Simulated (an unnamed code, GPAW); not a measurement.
# MoI2O2 (model structure) sheet: optical absorption

A sheet has no bulk dielectric constant, so the results for MoI2O2 (model structure) are given per area. The cell was made here by substitution or stacking, whether or not such a phase is known. The cell is first relaxed with the unnamed code.

Method: DFT, PBE, plane-wave PAW (GPAW data sets), scalar-relativistic, RPA, optical limit, in GPAW 26.7.0.

### Step 1. The structure

The cell holds 5 atoms: 2 I, 1 Mo and 2 O. Its edges and angles: a = 3.701 Å, b = 3.856 Å, c = 34.355 Å, α = 90.0°, β = 90.0°, γ = 90.0°. All W replaced by Mo in a single layer of WI2O2. Vacuum lies along c. The height across the vacuum is the one that the program set for its solve, not the one typed.

### Step 2. Relaxation

Spectra hang on bond lengths, so the cell is first brought to its minimum.

This step: DFT, PBE, plane-wave PAW, default files, scalar-relativistic, relaxation (unnamed code).

Input file input.yaml:

```yaml
crystal:
  lattice:
    - [3.70121734, 0.0, 0.0]
    - [0.0, 3.85574741, 0.0]
    - [0.0, 0.0, 21.34500075]
  atoms:
    - { symbol: I, position: [0.0, 0.0, 0.62362897] }
    - { symbol: I, position: [0.0, 0.0, 0.37637103] }
    - { symbol: Mo, position: [0.0, 0.0, 0.5] }
    - { symbol: O, position: [0.5, 0.0, 0.5] }
    - { symbol: O, position: [0.0, 0.5, 0.5] }
  periodic: [true, true, false]
kpoints:
  mp_grid: { grid: [6, 6, 1] }
scf:
  occupations: { method: fermi_dirac, width: 0.05 }
hamiltonian:
  xc: pbe
output:
  forces: true
  stress: true
relax:
  f_tol: 0.02
  max_steps: 50
  cell: {}
```

On the command line:

```console
> dft run input.yaml --threads 1 --pin off --max-ram 4096MiB --backend cpu --events-out ev --progress --plain --runs-dir out
```

Numbers of over 12 decimals in the logs are rounded to 6 here.

The program printed:

```text
Warning: crystal.periodic: the lattice vector that does not repeat stood 0.000° off the slab's normal, 21.345 Å along it as the deck builds it. The run solves the slab on a vector along the normal, 34.355 Å long, with every atom where it was (on the deck's vector they left 16.07 Å outside them, and the widest stretch free of ions among them is 2.64 Å). A fractional position that the run reports is one of the run's ce [...]
crystal.periodic: the lattice vector that does not repeat stood 0.000° off the slab's normal, 21.345 Å along it as the deck builds it. The run solves the slab on a vector along the normal, 34.355 Å long, with every atom where it was (on the deck's vector they left 16.07 Å outside them, and the widest stretch free of ions among them is 2.64 Å). A fractional position that the run reports is one of the run's cell, which [...]
Engine: dft, x86_64-unknown-linux-gnu
Pseudopotentials: kind: paw
Pseudopotential: I, paw, valence charge 17, recommended cutoff 420 eV (normal), I.paw
Pseudopotential: Mo, paw, valence charge 14, recommended cutoff 420 eV (normal), Mo.paw
Pseudopotential: O, paw, valence charge 6, recommended cutoff 420 eV (normal), O.paw
Functional definition: PBE
  parameter kappa = 0.804
  parameter beta = 0.066725
  exchange = pbe_x(kappa = kappa, mu = beta*pi^2/3)
  correlation = pbe_c(beta = beta)
Crystal: 5 atoms, lattice volume = 490.285 Å³
Basis set: ecut = 420 eV, 9551 PW (Γ), exchange–correlation on 50×54×480 points (8 copies of the dense FFT grid, shifted against one another)
Bands: 36, of which v1, the nominal top of the filled ones, is band 30 counted from 1 (29 counted from 0)
Symmetry: 8 space group operations
Space group: Pmmm (ITA 47), of the structure as read, at distance tolerance 7.9e-5 Å
k-points: 16 of 36
Non-local potential: I, projectors of the file, l = 0: 2, l = 1: 2, l = 2: 2, l = 3: 2
Non-local potential: Mo, projectors of the file, l = 0: 3, l = 1: 2, l = 2: 2, l = 3: 1
Non-local potential: O, projectors of the file, l = 0: 2, l = 1: 2, l = 2: 1
PAW form: soft (Blöchl's): semilocal exchange-correlation on the pseudo side does not see the compensation charge
PAW one-centre angular grid: I, 590 points (default); XC on 64 Gauss nodes
PAW one-centre angular grid: Mo, 590 points (default); XC on 64 Gauss nodes
PAW one-centre angular grid: O, 110 points (default); XC on 64 Gauss nodes
Initial density: superposition of atomic densities (neutral atoms: chi_scale 0, normalization atom), corrected by the library's trained network
Initial wavefunctions: pseudopotential atomic-orbital guess
Functional: x = pbe(κ = 0.804, μ = 0.219515), c = pbe(β = 0.066725)
SCF iter   1: F=—  HF=-21117.276084 eV  |F-HF|=—  |Δ(HF+E_count)|=         —  Δρ=4.85e-3  dr2=5.79e-1  ethr=1.77e-3  ⟨swp⟩=13.4  Hψ=3598  notcnv=0  defer=1
preconditioner: auto → LDOS  [metal: Δε(μ)=0.076 eV  Ē_g=8.932 eV  σ=0.050 eV  W_gap=0.34  n_scr=60 (ndim 8)  ℏωp=9.3 eV  f_vac=0.739  D(μ)=0.69/eV (n_scr^D=4)  β→1.0]
SCF iter   2: F=—  HF=-21117.642416 eV  |F-HF|=—  |Δ(HF+E_count)|=   3.66e-1  Δρ=1.48e-2  dr2=5.79e0  ethr=9.65e-4  ⟨swp⟩=5.7  Hψ=1549  notcnv=0  defer=16  recentre
SCF iter   3: F=—  HF=-21117.227440 eV  |F-HF|=—  |Δ(HF+E_count)|=   4.15e-1  Δρ=2.39e-3  dr2=1.16e-1  ethr=9.65e-4  ⟨swp⟩=4.6  Hψ=1205  notcnv=0  defer=3
SCF iter   4: F=—  HF=-21117.217703 eV  |F-HF|=—  |Δ(HF+E_count)|=   9.74e-3  Δρ=1.05e-3  dr2=8.82e-3  ethr=1.94e-4  ⟨swp⟩=3.6  Hψ=994  notcnv=0  defer=4
SCF iter   5: F=—  HF=-21117.215367 eV  |F-HF|=—  |Δ(HF+E_count)|=   2.34e-3  Δρ=3.57e-4  dr2=1.58e-3  ethr=1.47e-5  ⟨swp⟩=3.3  Hψ=1156  notcnv=0  defer=5
SCF iter   6: F=—  HF=-21117.215256 eV  |F-HF|=—  |Δ(HF+E_count)|=   1.11e-4  Δρ=1.15e-4  dr2=7.36e-5  ethr=2.64e-6  ⟨swp⟩=2.4  Hψ=886  notcnv=0  defer=5
SCF iter   7: F=—  HF=-21117.215220 eV  |F-HF|=—  |Δ(HF+E_count)|=   3.56e-5  Δρ=4.76e-5  dr2=8.76e-6  ethr=1.23e-7  ⟨swp⟩=3.0  Hψ=1039  notcnv=0  defer=5
SCF iter   8: F=—  HF=-21117.215222 eV  |F-HF|=—  |Δ(HF+E_count)|=   1.44e-6  Δρ=2.68e-5  dr2=8.52e-6  ethr=1.46e-8  ⟨swp⟩=2.9  Hψ=1125  notcnv=0  defer=5
SCF iter   9: F=—  HF=-21117.215221 eV  |F-HF|=—  |Δ(HF+E_count)|=   3.09e-7  Δρ=6.54e-6  dr2=1.76e-7  ethr=1.42e-8  ⟨swp⟩=1.8  Hψ=698  notcnv=0  defer=5
SCF iter  10: F=-21117.215221 eV  HF=-21117.215221 eV  |F-HF|=5.22e-8  |Δ(HF+E_count)|=   1.26e-7  Δρ=1.95e-6  dr2=2.71e-8  ethr=1.67e-10  ⟨swp⟩=6.9  Hψ=2476  notcnv=0
SCF 1 converged in 10 iterations: F = -21117.215221 eV  dr2 = 2.71e-8
  greatest PAW one-centre occupation: 0.999 electrons in one spin orbital (limit 2), on the I atom at site 1 (counted from 0), in its partial waves of l = 2
relax step   1: F+E_penalty+E_count = -21117.21522137 eV  Δ(F+E_penalty+E_count) = +0.000e0 eV  max|allowed force component| = 1.015e0 eV/Å  Δτ_max = 0.0000 Å  P = +2.481 N/m  Ω = 490.285 Å³  fix = [c, alpha, beta]  reactions: c +0.000 N/m  (10 SCF iters, dr2 threshold 1.00e-7 eV, accepted)
Crystal: 5 atoms, lattice volume = 496.247 Å³
Basis set: ecut = 420 eV, 9643 PW (Γ), exchange–correlation on 50×54×480 points (8 copies of the dense FFT grid, shifted against one another)
Initial density: handed on by an earlier stage of this run
Initial wavefunctions: those handed on with the density
iter 1 solved again at ethr=7.66e-4 eV; its pass at ethr=3.10e-3 eV (dr2=4.60e-1 eV) is discarded
SCF iter   1: F=—  HF=-21117.380013 eV  |F-HF|=—  |Δ(HF+E_count)|=         —  Δρ=5.25e-3  dr2=4.53e-1  ethr=7.66e-4  ⟨swp⟩=2.2  Hψ=3841  notcnv=0
preconditioner: auto → LDOS  [metal: Δε(μ)=0.069 eV  Ē_g=7.503 eV  σ=0.050 eV  W_gap=0.31  n_scr=64 (ndim 8)  ℏωp=8.8 eV  f_vac=0.727  D(μ)=1.03/eV (n_scr^D=6)  β→1.0]
SCF iter   2: F=—  HF=-21117.664673 eV  |F-HF|=—  |Δ(HF+E_count)|=   2.85e-1  Δρ=1.47e-2  dr2=5.55e0  ethr=7.54e-4  ⟨swp⟩=5.0  Hψ=1372  notcnv=0  defer=4  recentre
SCF iter   3: F=—  HF=-21117.352528 eV  |F-HF|=—  |Δ(HF+E_count)|=   3.12e-1  Δρ=2.93e-3  dr2=1.39e-1  ethr=7.54e-4  ⟨swp⟩=4.3  Hψ=1180  notcnv=0  defer=9
SCF iter   4: F=—  HF=-21117.344178 eV  |F-HF|=—  |Δ(HF+E_count)|=   8.35e-3  Δρ=6.82e-4  dr2=3.52e-3  ethr=2.31e-4  ⟨swp⟩=2.5  Hψ=866  notcnv=0  defer=9
SCF iter   5: F=—  HF=-21117.343413 eV  |F-HF|=—  |Δ(HF+E_count)|=   7.64e-4  Δρ=3.13e-4  dr2=1.85e-3  ethr=5.86e-6  ⟨swp⟩=3.4  Hψ=1183  notcnv=0  defer=9
SCF iter   6: F=—  HF=-21117.343342 eV  |F-HF|=—  |Δ(HF+E_count)|=   7.12e-5  Δρ=1.03e-4  dr2=6.33e-5  ethr=3.08e-6  ⟨swp⟩=1.4  Hψ=578  notcnv=0  defer=9
SCF iter   7: F=—  HF=-21117.343325 eV  |F-HF|=—  |Δ(HF+E_count)|=   1.72e-5  Δρ=3.18e-5  dr2=3.94e-6  ethr=1.05e-7  ⟨swp⟩=3.2  Hψ=1136  notcnv=0  defer=8
[...]
iter 1 solved again at ethr=3.57e-5 eV; its pass at ethr=3.10e-3 eV (dr2=2.14e-2 eV) is discarded
SCF iter   1: F=—  HF=-21117.394042 eV  |F-HF|=—  |Δ(HF+E_count)|=         —  Δρ=1.47e-3  dr2=2.38e-2  ethr=3.57e-5  ⟨swp⟩=2.4  Hψ=3425  notcnv=0
preconditioner: auto → LDOS  [metal: Δε(μ)=0.065 eV  Ē_g=7.549 eV  σ=0.050 eV  W_gap=0.30  n_scr=64 (ndim 8)  ℏωp=8.8 eV  f_vac=0.731  D(μ)=2.31/eV (n_scr^D=10)  β→1.0]
SCF iter   2: F=—  HF=-21117.395652 eV  |F-HF|=—  |Δ(HF+E_count)|=   1.61e-3  Δρ=1.39e-3  dr2=4.03e-2  ethr=3.57e-5  ⟨swp⟩=3.8  Hψ=1375  notcnv=0
SCF iter   3: F=—  HF=-21117.392094 eV  |F-HF|=—  |Δ(HF+E_count)|=   3.56e-3  Δρ=2.34e-4  dr2=5.46e-4  ethr=3.57e-5  ⟨swp⟩=3.8  Hψ=1189  notcnv=0
SCF iter   4: F=—  HF=-21117.392037 eV  |F-HF|=—  |Δ(HF+E_count)|=   5.73e-5  Δρ=8.72e-5  dr2=2.87e-5  ethr=9.10e-7  ⟨swp⟩=3.4  Hψ=1167  notcnv=0
SCF iter   5: F=—  HF=-21117.392033 eV  |F-HF|=—  |Δ(HF+E_count)|=   4.08e-6  Δρ=2.22e-5  dr2=1.63e-6  ethr=4.78e-8  ⟨swp⟩=2.8  Hψ=1040  notcnv=0
SCF iter   6: F=-21117.392033 eV  HF=-21117.392033 eV  |F-HF|=2.72e-7  |Δ(HF+E_count)|=   4.64e-7  Δρ=6.66e-6  dr2=1.02e-7  ethr=8.33e-10  ⟨swp⟩=7.1  Hψ=2575  notcnv=0
SCF 3 converged in 6 iterations: F = -21117.392033 eV  dr2 = 1.02e-7
relax step   3: F+E_penalty+E_count = -21117.39203334 eV  Δ(F+E_penalty+E_count) = -4.871e-2 eV  max|allowed force component| = 1.563e-1 eV/Å  Δτ_max = 0.0597 Å  P = +0.003 N/m  Ω = 495.941 Å³  energy of the carried Pulay correction = -1.816e-3 eV  fix = [c, alpha, beta]  reactions: c +0.000 N/m  (6 SCF iters, dr2 threshold 5.00e-7 eV, accepted)
[...]
relax step   4: F+E_penalty+E_count = -21117.39637016 eV  Δ(F+E_penalty+E_count) = -4.337e-3 eV  max|allowed force component| = 2.144e-4 eV/Å  Δτ_max = 0.0224 Å  P = -0.268 N/m  Ω = 497.377 Å³  energy of the carried Pulay correction = -2.274e-3 eV  fix = [c, alpha, beta]  reactions: c -0.000 N/m  (6 SCF iters, dr2 threshold 5.00e-7 eV, accepted)
[...]
relax step   5: F+E_penalty+E_count = -21117.39699438 eV  Δ(F+E_penalty+E_count) = -6.242e-4 eV  max|allowed force component| = 9.899e-4 eV/Å  Δτ_max = 0.0005 Å  P = +0.027 N/m  Ω = 496.219 Å³  energy of the carried Pulay correction = -1.905e-3 eV  fix = [c, alpha, beta]  reactions: c +0.000 N/m  (5 SCF iters, dr2 threshold 8.55e-8 eV, accepted)
[...]
relax step   6: F+E_penalty+E_count = -21117.40001810 eV  Δ(F+E_penalty+E_count) = -3.024e-3 eV  max|allowed force component| = 9.994e-4 eV/Å  Δτ_max = 0.0000 Å  P = +0.070 N/m  Ω = 496.219 Å³  fix = [c, alpha, beta]  reactions: c +0.000 N/m  stress off target by 1.18e-1 N/m on what of the cell is left free  SCF on the basis re-selected at this cell (its energy is not comparable with the rows above)  (8 SCF iters)
[...]
relax step   7: F+E_penalty+E_count = -21117.39995811 eV  Δ(F+E_penalty+E_count) = +5.999e-5 eV  max|allowed force component| = 2.759e-5 eV/Å  Δτ_max = 0.0000 Å  P = +0.001 N/m  Ω = 496.492 Å³  energy of the carried Pulay correction = -8.843e-5 eV  fix = [c, alpha, beta]  reactions: c +0.000 N/m  (5 SCF iters, dr2 threshold 1.50e-8 eV, accepted)
iter 1 solved again at ethr=8.43e-7 eV; its pass at ethr=3.10e-3 eV (dr2=5.06e-4 eV) is discarded
SCF iter   1: F=—  HF=-21117.400089 eV  |F-HF|=—  |Δ(HF+E_count)|=         —  Δρ=2.45e-5  dr2=1.70e-7  ethr=8.43e-7  ⟨swp⟩=5.4  Hψ=5619  notcnv=0
eigensolver tolerance schedule: the retry pair's looser diagonalisation over-reported the residual by 2977.68 of it (diagonalisation noise at 4.26 of the residual, at the tolerance the schedule requests for it); recorded, not acted on — ethr = c·dr2/N_el stays at c = 1.0e-1
preconditioner: auto → LDOS  [metal: Δε(μ)=0.090 eV  Ē_g=7.567 eV  σ=0.050 eV  W_gap=0.37  n_scr=64 (ndim 8)  ℏωp=8.8 eV  f_vac=0.732  D(μ)=1.84/eV (n_scr^D=8)  β→1.0]
SCF iter   2: F=—  HF=-21117.400070 eV  |F-HF|=—  |Δ(HF+E_count)|=   1.83e-5  Δρ=8.95e-6  dr2=4.65e-7  ethr=2.83e-10  ⟨swp⟩=5.0  Hψ=1913  notcnv=0
SCF iter   3: F=—  HF=-21117.400070 eV  |F-HF|=—  |Δ(HF+E_count)|=   6.47e-9  Δρ=3.29e-6  dr2=1.97e-8  ethr=2.83e-10  ⟨swp⟩=2.4  Hψ=850  notcnv=0
SCF iter   4: F=—  HF=-21117.400070 eV  |F-HF|=—  |Δ(HF+E_count)|=   4.47e-7  Δρ=1.28e-6  dr2=1.20e-8  ethr=3.29e-11  ⟨swp⟩=3.9  Hψ=1366  notcnv=0
SCF iter   5: F=—  HF=-21117.400070 eV  |F-HF|=—  |Δ(HF+E_count)|=   3.42e-8  Δρ=1.10e-6  dr2=4.93e-9  ethr=2.00e-11  ⟨swp⟩=3.2  Hψ=1173  notcnv=0
SCF iter   6: F=—  HF=-21117.400070 eV  |F-HF|=—  |Δ(HF+E_count)|=   3.81e-7  Δρ=1.92e-7  dr2=2.42e-10  ethr=8.22e-12  ⟨swp⟩=2.5  Hψ=836  notcnv=0
SCF iter   7: F=—  HF=-21117.400070 eV  |F-HF|=—  |Δ(HF+E_count)|=   7.54e-8  Δρ=5.50e-8  dr2=2.42e-11  ethr=1.00e-12  ⟨swp⟩=2.3  Hψ=862  notcnv=0
SCF iter   8: F=-21117.400070 eV  HF=-21117.400070 eV  |F-HF|=2.62e-10  |Δ(HF+E_count)|=  7.28e-11  Δρ=1.01e-8  dr2=1.02e-12  ethr=1.00e-12  ⟨swp⟩=8.8  Hψ=3149  notcnv=0
SCF 8 converged in 8 iterations: F = -21117.400070 eV  dr2 = 1.02e-12
relax step   8: F+E_penalty+E_count = -21117.40007032 eV  Δ(F+E_penalty+E_count) = -1.122e-4 eV  max|allowed force component| = 6.865e-6 eV/Å  Δτ_max = 0.0000 Å  P = +0.001 N/m  Ω = 496.492 Å³  fix = [c, alpha, beta]  reactions: c +0.000 N/m  stress off target by 3.26e-3 N/m on what of the cell is left free  SCF on the basis re-selected at this cell (its energy is not comparable with the rows above)  (8 SCF iters)
basis re-selected at this cell: Δ(F+E_penalty+E_count) = -1.122e-4 eV, ΔP = +0.000 N/m vs the last step (what re-selecting the basis moved, of the pressure what is left beyond the Pulay correction that the steps carried, after the strain that the cell walked since its last selection, with what the two solves' SCF thresholds leave and, on support functions, any second-order correction that the steps lacked; it is no m [...]
SCF converged after 8 iterations
Free energy (F): -21117.400070 eV
Harris-Foulkes:  -21117.400070 eV  (|F-HF|=2.62e-10)
Internal energy: -21117.384607 eV  (E = F + TS)
E sigma→0 (E₀):  -21117.392339 eV
Entropy (-TS):   -0.015463 eV (-3.093 meV/atom)
Fermi energy:    -5.261124 eV
--- Per-component energies (eV) ---
  E_band       = -1758.401740
  E_kinetic    = 1160.560584
  E_local      = -145126.865422  (includes V_loc(G=0)·N_el)
  E_nonlocal   = 52.867968
  E_hartree    = 71933.700768
  E_xc         = -583.096152
  E_vxc        = -668.852639  (∫ρ·V_xc dr)
  E_paw        = -13146.670085  (= ΣΔE_a)
  E_vpaw       = -1043.518834  (= ΣTr[D̂ρ^β])
  E_aug_tail   = 0.004880  (compensation charges beyond the density's cutoff)
  E_ewald      = 64592.112851
  E_smearing   = -0.015463  (= −TS)
  E_closure    = 0.000000  (closes the sum)
  Σ components = -21117.400070   (vs F -21117.400070, Δ=0.00e0)
--- Forces (eV/Å), atoms counted from 1 ---
  atom   1  I      0.00000000    -0.00000000    -0.00000687
  atom   2  I      0.00000000     0.00000000     0.00000687
  atom   3  Mo     0.00000000     0.00000000     0.00000000
  atom   4  O     -0.00000000     0.00000000     0.00000000
  atom   5  O      0.00000000     0.00000000     0.00000000
  max |Σ_I F_I| component: 9.47e-30 eV/Å
--- 2D stress c σ (N/m, compression-positive) ---
        0.003261       0.000000       0.000000
        0.000000      -0.001203       0.000000
        0.000000       0.000000       0.000000
  P = ½ c Tr σ = 0.0010 N/m
--- Relaxed structure (6 steps of the walk, 6 accepted, 2 SCFs on fresh bases) ---
  F+E_penalty+E_count = -21117.40007032 eV   max|allowed force component| = 6.865e-6 eV/Å   (the final SCF, on the basis selected at the relaxed cell)
  cell:  # Å, volume = 496.4918 Å³
    - [3.801484, 0, 0]
    - [0, 3.801574, 0]
    - [0, 0, 34.355442]
  atoms:
    - { symbol: I, position: [-1.518865581512482e-18, 0, 0.390408] }
    - { symbol: I, position: [1.5188655815124823e-18, 0, 0.230891] }
    - { symbol: Mo, position: [0, 0, 0.310649] }
    - { symbol: O, position: [0.500000, 0, 0.310649] }
    - { symbol: O, position: [0, 0.500000, 0.310649] }
```

It took 1.8 min on 1 thread of Intel Xeon Platinum 8488C (Sapphire Rapids), shared host; peak memory 0.78 GiB.

With the open boundary the program solves in a cell lengthened to 34.4 Å along the normal; volumes below are of that cell.

Step by step:

```csv
step,energy less that of the first step (eV),largest force component (eV/Å),volume (Å³)
1,0.0000,1.0153,490.29
2,-0.1281,0.5154,496.25
3,-0.1768,0.1563,495.94
4,-0.1811,0.0002,497.38
5,-0.1818,0.0010,496.22
6*,-0.1848,0.0010,496.22
7,-0.1847,0.0000,496.49
8*,-0.1848,0.0000,496.49
```

Relaxation steps marked * repeat the geometry before them on a plane-wave basis chosen anew for their cell, so energy and pressure can jump there.

Forces are held to the 8 operations that the run works with; a distortion that breaks them can't arise in this run.

```csv
cell as run,before,after,change
a (Å),3.701,3.801,+2.7 %
b (Å),3.856,3.802,-1.4 %
```

The atoms that moved most (Å, along periodic axes as changes of fractional coordinates times the final cell, across vacuum about the mean position):

```csv
atom,dx,dy,dz,length
I2,0.000,0.000,-0.101,0.101
I1,0.000,0.000,0.101,0.101
```

Final coordinates:

```
I Mo O
1.0
     3.80148    0.00000    0.00000
     0.00000    3.80157    0.00000
     0.00000    0.00000   34.35544
I Mo O
2 1 2
Cartesian
  0.0000 0.0000 13.4126
  0.0000 0.0000 7.9324
  0.0000 0.0000 10.6725
  1.9007 0.0000 10.6725
  0.0000 1.9008 10.6725
```

(Part 1 of 2 ends here.)

[Machine, clock and banner lines and Python warnings are left out of the logs.]

[Logs are printed without paths, hosts, clocks, repeated set-up lines and the standing remarks that a program may print on its own settings, such as how far it seeks lower states.]

[Hosts, paths, dates, database ids (printed as entryN), source tags and the programs' standing remarks are cut or masked in the printed files.]
